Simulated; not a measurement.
# H_i (bond centre, by B) (−1) in a 96-atom cell of B (R-3m), part 2 of 2

Wanted: the geometry of H_i (bond centre, by B) at charge −1 in B (R-3m), and the states that it brings. We take a cell of 96 host atoms with 1 H put in.

Plane-wave PAW DFT, PBEsol, HSE06 and PBE0; relaxation and single points of a defect supercell at fixed charge in a uniform background.

So far: Set-up; Relaxing the atoms, PBEsol.

In doubt: a hybrid run on one k-point, which bears on gaps, levels and energies.

## Step 3: Relaxation, HSE06

Level of this step: plane-wave PAW DFT, HSE06; relaxation of all atoms of a supercell at fixed charge in a uniform background; PAW set soft_1.

A change of functional changes the forces, most of all where a carrier localises, so the structure is relaxed again under HSE06.

Input file qm1.hrelax/input.yaml:

```yaml
crystal:
  checkpoint: "../qm1.relax.run"
  host: checkpoint
total_charge: -1
basis:
  ecutwfc: 420
  xc_grid: 2
hamiltonian:
  xc: hse06
  pseudopotentials: { kind: paw, paw: { folder: soft_1 } }
kpoints:
  mp_grid: { grid: [1, 1, 1], shift: [0.25, 0.25, 0.25] }
scf:
  occupations: { method: fixed }
  max_iter: 60
output:
  forces: true
  charged_corrections:
    epsilon: [10.4, 10.4, 7.74]
    static_epsilon: [10.58, 10.58, 7.78]
    defect_position: [0.5, 0.647945, 0.352055]
relax:
  f_tol: 0.03
  max_steps: 40
  escape_saddle: false
checkpoint:
  read: "../qm1.relax.run"
  write: "../qm1.hrelax.run"
  compress: false
  write_wavefunctions: true
  write_every: 100000
```

Run with:

```bash
dft run input.yaml --threads 8 --pin off --max-ram 18841MiB --backend cpu --events-out ev --progress --plain --runs-dir out
```

Numbers of over 12 decimals in the logs are rounded to 6 here.

The program printed:

```text
[...]
Warning: kpoints.mp_grid.shift: disabling space-group detection — at a shift other than 0 and half a step a hybrid functional's run that is held to the crystal's symmetry can end above its lowest state, and by default nothing tells of it, so the full k-mesh [...]
Warning: checkpoint.read: hamiltonian.xc differs: saved pbesol, current hse06; the SCF iterates under this deck's functional from the saved state
crystal.checkpoint: the structure is that of <dir>, a `relax` run, at its step 21: its result, under pbesol at a charge of -1 e; 97 atoms read, 0 with a starting moment; this deck's functional is hse06; crystal.structure_sha256 for this input is
exact exchange: scf.exx.singularity resolves to wigner_seitz, which cuts the screened interaction at the faces of the exchange supercell's Wigner-Seitz cell, so that each pair interacts once, at the shortest of its separations (the periodic images that this [...]
[...]
davidson cushion auto → on  (no smearing: the cushion is to keep the highest requested band from converging to the state above it; pin scf.eigensolver.cushion to override)
Crystal: 97 atoms, lattice volume = 686.379 Å³
Basis set: ecut = 420 eV, 13449 PW (Γ), exchange–correlation on 144×144×144 points (8 copies of the dense FFT grid, shifted against one another)
Bands: 242, of which v1, the nominal top of the filled ones, is band 145 counted from 1 (144 counted from 0)
Symmetry: 1 space group operations
k-points: 1
[...]
iter 1 solved again at ethr=2.27e-5 eV; its pass at ethr=1.00e-1 eV (dr2=6.58e-2 eV) is discarded
[...]
SCF iter  10: F=-14970.104072 eV  HF=-14970.104073 eV  |F-HF|=2.69e-9  |Δ(HF+E_count)|=   9.89e-9  Δρ=1.90e-6  dr2=2.69e-8  ethr=7.24e-11  ⟨swp⟩=4.0  Hψ=635  notcnv=0
SCF 1 converged in 10 iterations: F = -14970.104072 eV  dr2 = 2.69e-8
[...]
Exchange kernel: α = 0.2500, screened, ω = 0.2079 Å⁻¹, Wigner–Seitz truncation, v(0) = 852.0736 eV·Å³, q-mesh 1×1×1, nearest image of the exchange supercell L = 9.75 Å, pair-density grid 40×40×40, without the augmentation charges, whose exchange is taken in [...]
Frozen-core exchange: fock
[...]
SCF iter   8: F=-14980.563426 eV  HF=-14980.563432 eV  |F-HF|=6.10e-6  |Δ(HF+E_count)|=   1.81e-5  Δρ=2.58e-5  dr2=1.03e-5  ethr=3.02e-8  ⟨swp⟩=4.0  Hψ=613  notcnv=0
SCF 2 stopped early in 8 iterations: F = -14980.563426 eV  dr2 = 1.03e-5
  Residual-converged pass: ⟨swp⟩=4.0  Hψ=588  notcnv=0  max |occ|·‖R‖ = 6.5e-6 eV (tolerance 6.7e-6 eV)  dr2=1.04e-5  dr2_onsite=3.04e-8  max |Δocc| = 0.0e0
hybrid outer 1: dexx = +6.776e-2 eV, tail = 3.40e-5 eV
SCF iter   1: F=—  HF=-14980.563601 eV  |F-HF|=—  |Δ(HF+E_count)|=         —  Δρ=1.98e-5  dr2=8.48e-6  ethr=5.87e-8  ⟨swp⟩=5.0  Hψ=570  notcnv=0
[...]
SCF iter   4: F=-14980.563599 eV  HF=-14980.563599 eV  |F-HF|=6.84e-9  |Δ(HF+E_count)|=   3.31e-8  Δρ=1.95e-6  dr2=2.03e-8  ethr=5.48e-11  ⟨swp⟩=3.0  Hψ=586  notcnv=0
SCF 3 converged in 4 iterations: F = -14980.563599 eV  dr2 = 2.03e-8
[...]
hybrid outer 2: dexx = +5.295e-7 eV, tail = 4.24e-8 eV, Δε = 6.92e-4 eV (about 3.23e-5 eV left of the loop's levels), ΔF = 1.32e-3 eV/Å (tail 2.49e-4)
WARN: the filled states extend beyond the cell (their overlap across the Brillouin zone is 0.258, against 0 in a metal and nearly 1 for localised states). With one k-point a hybrid's gap, moments and forces can then be wrong. [...]
relax step   1: F+E_penalty+E_count = -14980.56359945 eV  Δ(F+E_penalty+E_count) = +0.000e0 eV  max|allowed force component| = 1.712e-1 eV/Å  Δτ_max = 0.0000 Å  (22 SCF iters, accepted)
[...]
relax step   2: F+E_penalty+E_count = -14980.58163809 eV  Δ(F+E_penalty+E_count) = -1.804e-2 eV  max|allowed force component| = 8.970e-2 eV/Å  Δτ_max = 0.0120 Å  (9 SCF iters, dr2 threshold 1.83e-6 eV, accepted)
relax step   3: F+E_penalty+E_count = -14980.58859762 eV  Δ(F+E_penalty+E_count) = -6.960e-3 eV  max|allowed force component| = 6.571e-2 eV/Å  Δτ_max = 0.0202 Å  (12 SCF iters, accepted)
relax step   4: F+E_penalty+E_count = -14980.59042841 eV  Δ(F+E_penalty+E_count) = -1.831e-3 eV  max|allowed force component| = 6.976e-2 eV/Å  Δτ_max = 0.0183 Å  (9 SCF iters, dr2 threshold 1.18e-6 eV, accepted)
relax step   5: F+E_penalty+E_count = -14979.98151716 eV  Δ(F+E_penalty+E_count) = +6.089e-1 eV  max|allowed force component| = 1.186e0 eV/Å  Δτ_max = 0.1829 Å  (14 SCF iters, dr2 threshold 2.61e-6 eV, rejected (line search))
relax step   6: F+E_penalty+E_count = -14980.59348915 eV  Δ(F+E_penalty+E_count) = -3.061e-3 eV  max|allowed force component| = 4.909e-2 eV/Å  Δτ_max = 0.0359 Å  (13 SCF iters, accepted)
relax step   7: F+E_penalty+E_count = -14980.59389150 eV  Δ(F+E_penalty+E_count) = -4.024e-4 eV  max|allowed force component| = 1.530e-2 eV/Å  Δτ_max = 0.0071 Å  (10 SCF iters, dr2 threshold 1.19e-6 eV, accepted)
[...]
relax step   8: F+E_penalty+E_count = -14980.59389158 eV  Δ(F+E_penalty+E_count) = -8.545e-8 eV  max|allowed force component| = 1.530e-2 eV/Å  Δτ_max = 0.0000 Å  (5 SCF iters, accepted)
hybrid SCF converged: 2 outer / 5 inner (+0 warm-up), last move |dexx| = 2.82e-10 eV, tail = 7.90e-9 eV
Stability not checked: this state was not tested for a lower state beside it, because the functional holds exact exchange (a hybrid, or Hartree-Fock), whose exchange loop this test does not read (fock_operator; see scf.lower_state_search)
Free energy (F): -14980.593892 eV
[...]
Internal energy: -14980.593892 eV  (E = F + TS)
E sigma→0 (E₀):  -14980.593892 eV
Fermi energy:    9.785119 eV
[...]
--- Forces (eV/Å), atoms counted from 1 ---
  atom   1  B     -0.00272788    -0.00232624     0.00006833
  atom   2  B      0.00010446    -0.00229722     0.00321950
  [... 26 atoms left out ...]
  atom  29  B      0.00230672     0.00494432    -0.00457997
  [... 5 atoms left out ...]
  atom  35  B     -0.00023370    -0.00095395     0.00141973
  atom  36  B     -0.00300218     0.00305685    -0.00209407
  [... 2 atoms left out ...]
  atom  39  B      0.00058328     0.00360269     0.00231560
  [... 5 atoms left out ...]
  atom  45  B     -0.00062057    -0.00280850     0.00066801
  [... 6 atoms left out ...]
  atom  52  B     -0.00216185     0.00470493    -0.00388662
  [... 21 atoms left out ...]
  atom  74  B      0.00218390    -0.00815729     0.00602713
  [... 4 atoms left out ...]
  atom  79  B      0.00757570     0.00267637    -0.00135798
  atom  80  B      0.00132572    -0.01530014     0.01134110
  [... 16 atoms left out ...]
  atom  97  H     -0.00103671     0.00363667     0.00770882
  max |Σ_I F_I| component: 1.16e-5 eV/Å
[...]
--- Band table (eV) ---
[...]
guard bands above this table: 22 of the run's 242 bands. The solve was not asked for them (output.publish_guard_bands: true or output.eigenvalues: true publishes all)
--- Relaxed structure (8 steps of the walk, 7 accepted, 0 SCFs on fresh bases) ---
  F+E_penalty+E_count = -14980.59389158 eV   max|allowed force component| = 1.530e-2 eV/Å
  atoms:
    - { symbol: B, position: [0.002420, 0.328157, 0.008818] }
    - { symbol: B, position: [0.003328, 0.004680, 0.330588] }
    [... 26 atoms left out ...]
    - { symbol: B, position: [0.495148, 0.672879, 0.494969] }
    [... 5 atoms left out ...]
    - { symbol: B, position: [0.380744, 0.693851, 0.391549] }
    - { symbol: B, position: [0.389466, 0.887554, 0.189795] }
    [... 2 atoms left out ...]
    - { symbol: B, position: [0.327469, 0.506647, 0.504038] }
    [... 5 atoms left out ...]
    - { symbol: B, position: [0.313491, 0.613295, 0.608937] }
    [... 6 atoms left out ...]
    - { symbol: B, position: [0.671528, 0.496506, 0.494954] }
    [... 21 atoms left out ...]
    - { symbol: B, position: [0.507749, 0.509146, 0.321377] }
    [... 4 atoms left out ...]
    - { symbol: B, position: [0.612345, 0.817506, 0.109569] }
    - { symbol: B, position: [0.610108, 0.611491, 0.312106] }
    [... 16 atoms left out ...]
    - { symbol: H, position: [0.601406, 0.602648, 0.173663] }
```

Elapsed: 6.6 min, on 8 threads of Arm Neoverse V2, shared host; peak memory 2 GiB; 51 min of CPU time.

Step by step:

```tsv
step	energy less that of the first step (eV)	largest force component (eV/Å)
1	0.0000	0.1712
2	-0.0180	0.0897
3	-0.0250	0.0657
4	-0.0268	0.0698
5	0.5821	1.1861
6	-0.0299	0.0491
7	-0.0303	0.0153
8	-0.0303	0.0153
```

Relaxation step 5 was tried and not accepted.

The atoms that moved most (Å):

```tsv
atom	dx	dy	dz	length
H97	0.003	-0.067	0.061	0.091
B80	-0.001	0.006	-0.023	0.023
B58	0.017	-0.006	-0.003	0.018
B74	-0.001	-0.006	-0.016	0.017
B35	-0.015	-0.006	-0.004	0.017
B81	0.001	0.016	0.004	0.017
B79	-0.001	0.016	0.004	0.016
B60	-0.010	0.008	0.003	0.013
```

The largest force component ends at 0.0153 eV/Å, within the tolerance of 0.03 eV/Å. The energy fell by 0.03 eV.

Neighbours of H97 at the end:

```tsv
atom	distance (Å)
B74	1.398
B80	1.491
B6	1.935
B81	1.948
B79	1.949
B75	2.025
B73	2.026
B64	2.192
B41	2.193
```

## Step 4: Single point

This run also reports how far each state near the gap is spread.

Input file qm1.hyb/input.yaml:

```yaml
crystal:
  checkpoint: "../qm1.hrelax.run"
  host: checkpoint
total_charge: -1
basis:
  ecutwfc: 420
  xc_grid: 2
hamiltonian:
  xc: hse06
  pseudopotentials: { kind: paw, paw: { folder: soft_1 } }
kpoints:
  mp_grid: { grid: [1, 1, 1], shift: [0.25, 0.25, 0.25] }
scf:
  occupations: { method: fixed }
  max_iter: 60
output:
  forces: true
  charged_corrections:
    epsilon: [10.4, 10.4, 7.74]
    static_epsilon: [10.58, 10.58, 7.78]
    defect_position: [0.5, 0.647945, 0.352055]
  eigenvalues: true
  eigenstates: { localisation: true }
  populations: true
checkpoint:
  read: "../qm1.hrelax.run"
  write: "../qm1.hyb.run"
  compress: false
  write_wavefunctions: false
  write_every: 100000
```

The program printed:

```text
Error: inconsistent input (output.charged_corrections.static_epsilon): in a host of one element the moves of its sublattices along the charge's field cancel in the sum by which one of two constants is taken: a run that moves no atom types one constant, with [...]
```

The job ended after 0.28 s (8 threads; peak memory 0.16 GiB).

The program refused the input before any cycle.

The program's message: “Error: inconsistent input (output.charged_corrections.static_epsilon): in a host of one element the moves of its sublattices along the charge's field cancel in the sum by which one of two constants is …”

## Step 5: Single point, PBE0

PBE0 on the same structure is run to see how far the result rests on the functional; the sampling changes too, to a 2×2×2 shifted mesh, so differences hold both changes.

The sampling is now a 2×2×2 shifted mesh.

Input file qm1.hyb2/input.yaml:

```yaml
crystal:
  checkpoint: "../qm1.hrelax.run"
  host: checkpoint
total_charge: -1
basis:
  ecutwfc: 420
  xc_grid: 2
hamiltonian:
  xc: pbe0
  pseudopotentials: { kind: paw, paw: { folder: soft_1 } }
kpoints:
  mp_grid: { grid: [2, 2, 2], shift: [0.5, 0.5, 0.5] }
scf:
  occupations: { method: fixed }
  max_iter: 60
output:
  forces: true
  charged_corrections:
    epsilon: [10.4, 10.4, 7.74]
    static_epsilon: [10.58, 10.58, 7.78]
    defect_position: [0.5, 0.647945, 0.352055]
  eigenvalues: true
checkpoint:
  read: "../qm1.hrelax.run"
  write: "../qm1.hyb2.run"
  compress: false
  write_wavefunctions: false
  write_every: 100000
```

The program printed:

```text
Error: inconsistent input (output.charged_corrections.static_epsilon): in a host of one element the moves of its sublattices along the charge's field cancel in the sum by which one of two constants is taken: a run that moves no atom types one constant, with [...]
```

It took 0.26 s on 8 threads; peak memory 0.16 GiB.

The program refused the input before any cycle.

The program's message: “Error: inconsistent input (output.charged_corrections.static_epsilon): in a host of one element the moves of its sublattices along the charge's field cancel in the sum by which one of two constants is …”

## Step 6: Outcome

```yaml
charge: −1
total_moment: none, the run has no spin polarisation
energy_gained_in_the_first_finished_relaxation_of_this_state_as_set_up: 10.53 eV, from the start as set up
largest_displacement_from_the_places_given_at_the_start_hse06: 1.72 Å, counted against the far atoms
neighbours_of_h97_hse06: B 1.40, B 1.49, B 1.94, B 1.95, B 1.95, B 2.03, B 2.03 Å
```

**Reading.** At charge −1 the cell relaxes by 10.53 eV from its start (a figure that depends in part on that start) in its first finished relaxation; after the last one (HSE06) atoms stand up to 1.72 Å from the places given at the start. The energy fell by 10.530 eV from the randomly displaced start; against the sites as typed, H97 ends farthest off, by 1.79 Å, once the mean shift is taken out. H97 ends 1.79 Å from where it was put, so the defect's name tells the start alone. Under HSE06, first to last step the energy falls by 0.030 eV; the largest move, 0.09 Å, is that of H97. The character of the states at the filling edge was not obtained, because no run with that analysis finished for this charge. Limits: one k-point off the zone centre stands for the whole zone.

[Logs are printed without paths, hosts, clocks, repeated set-up lines and the standing remarks that a program may print on its own settings, such as how far it seeks lower states.]

[Hosts, paths, dates, database ids (printed as entryN), source tags and the programs' standing remarks are cut or masked in the printed files.]

[A defect's name tells the site on which it was built; relaxed atoms can leave that site.]

[For some hosts the program warned that the k-mesh of the response run may be too coarse for force constants and the static dielectric constant; such warnings are not shown here.]
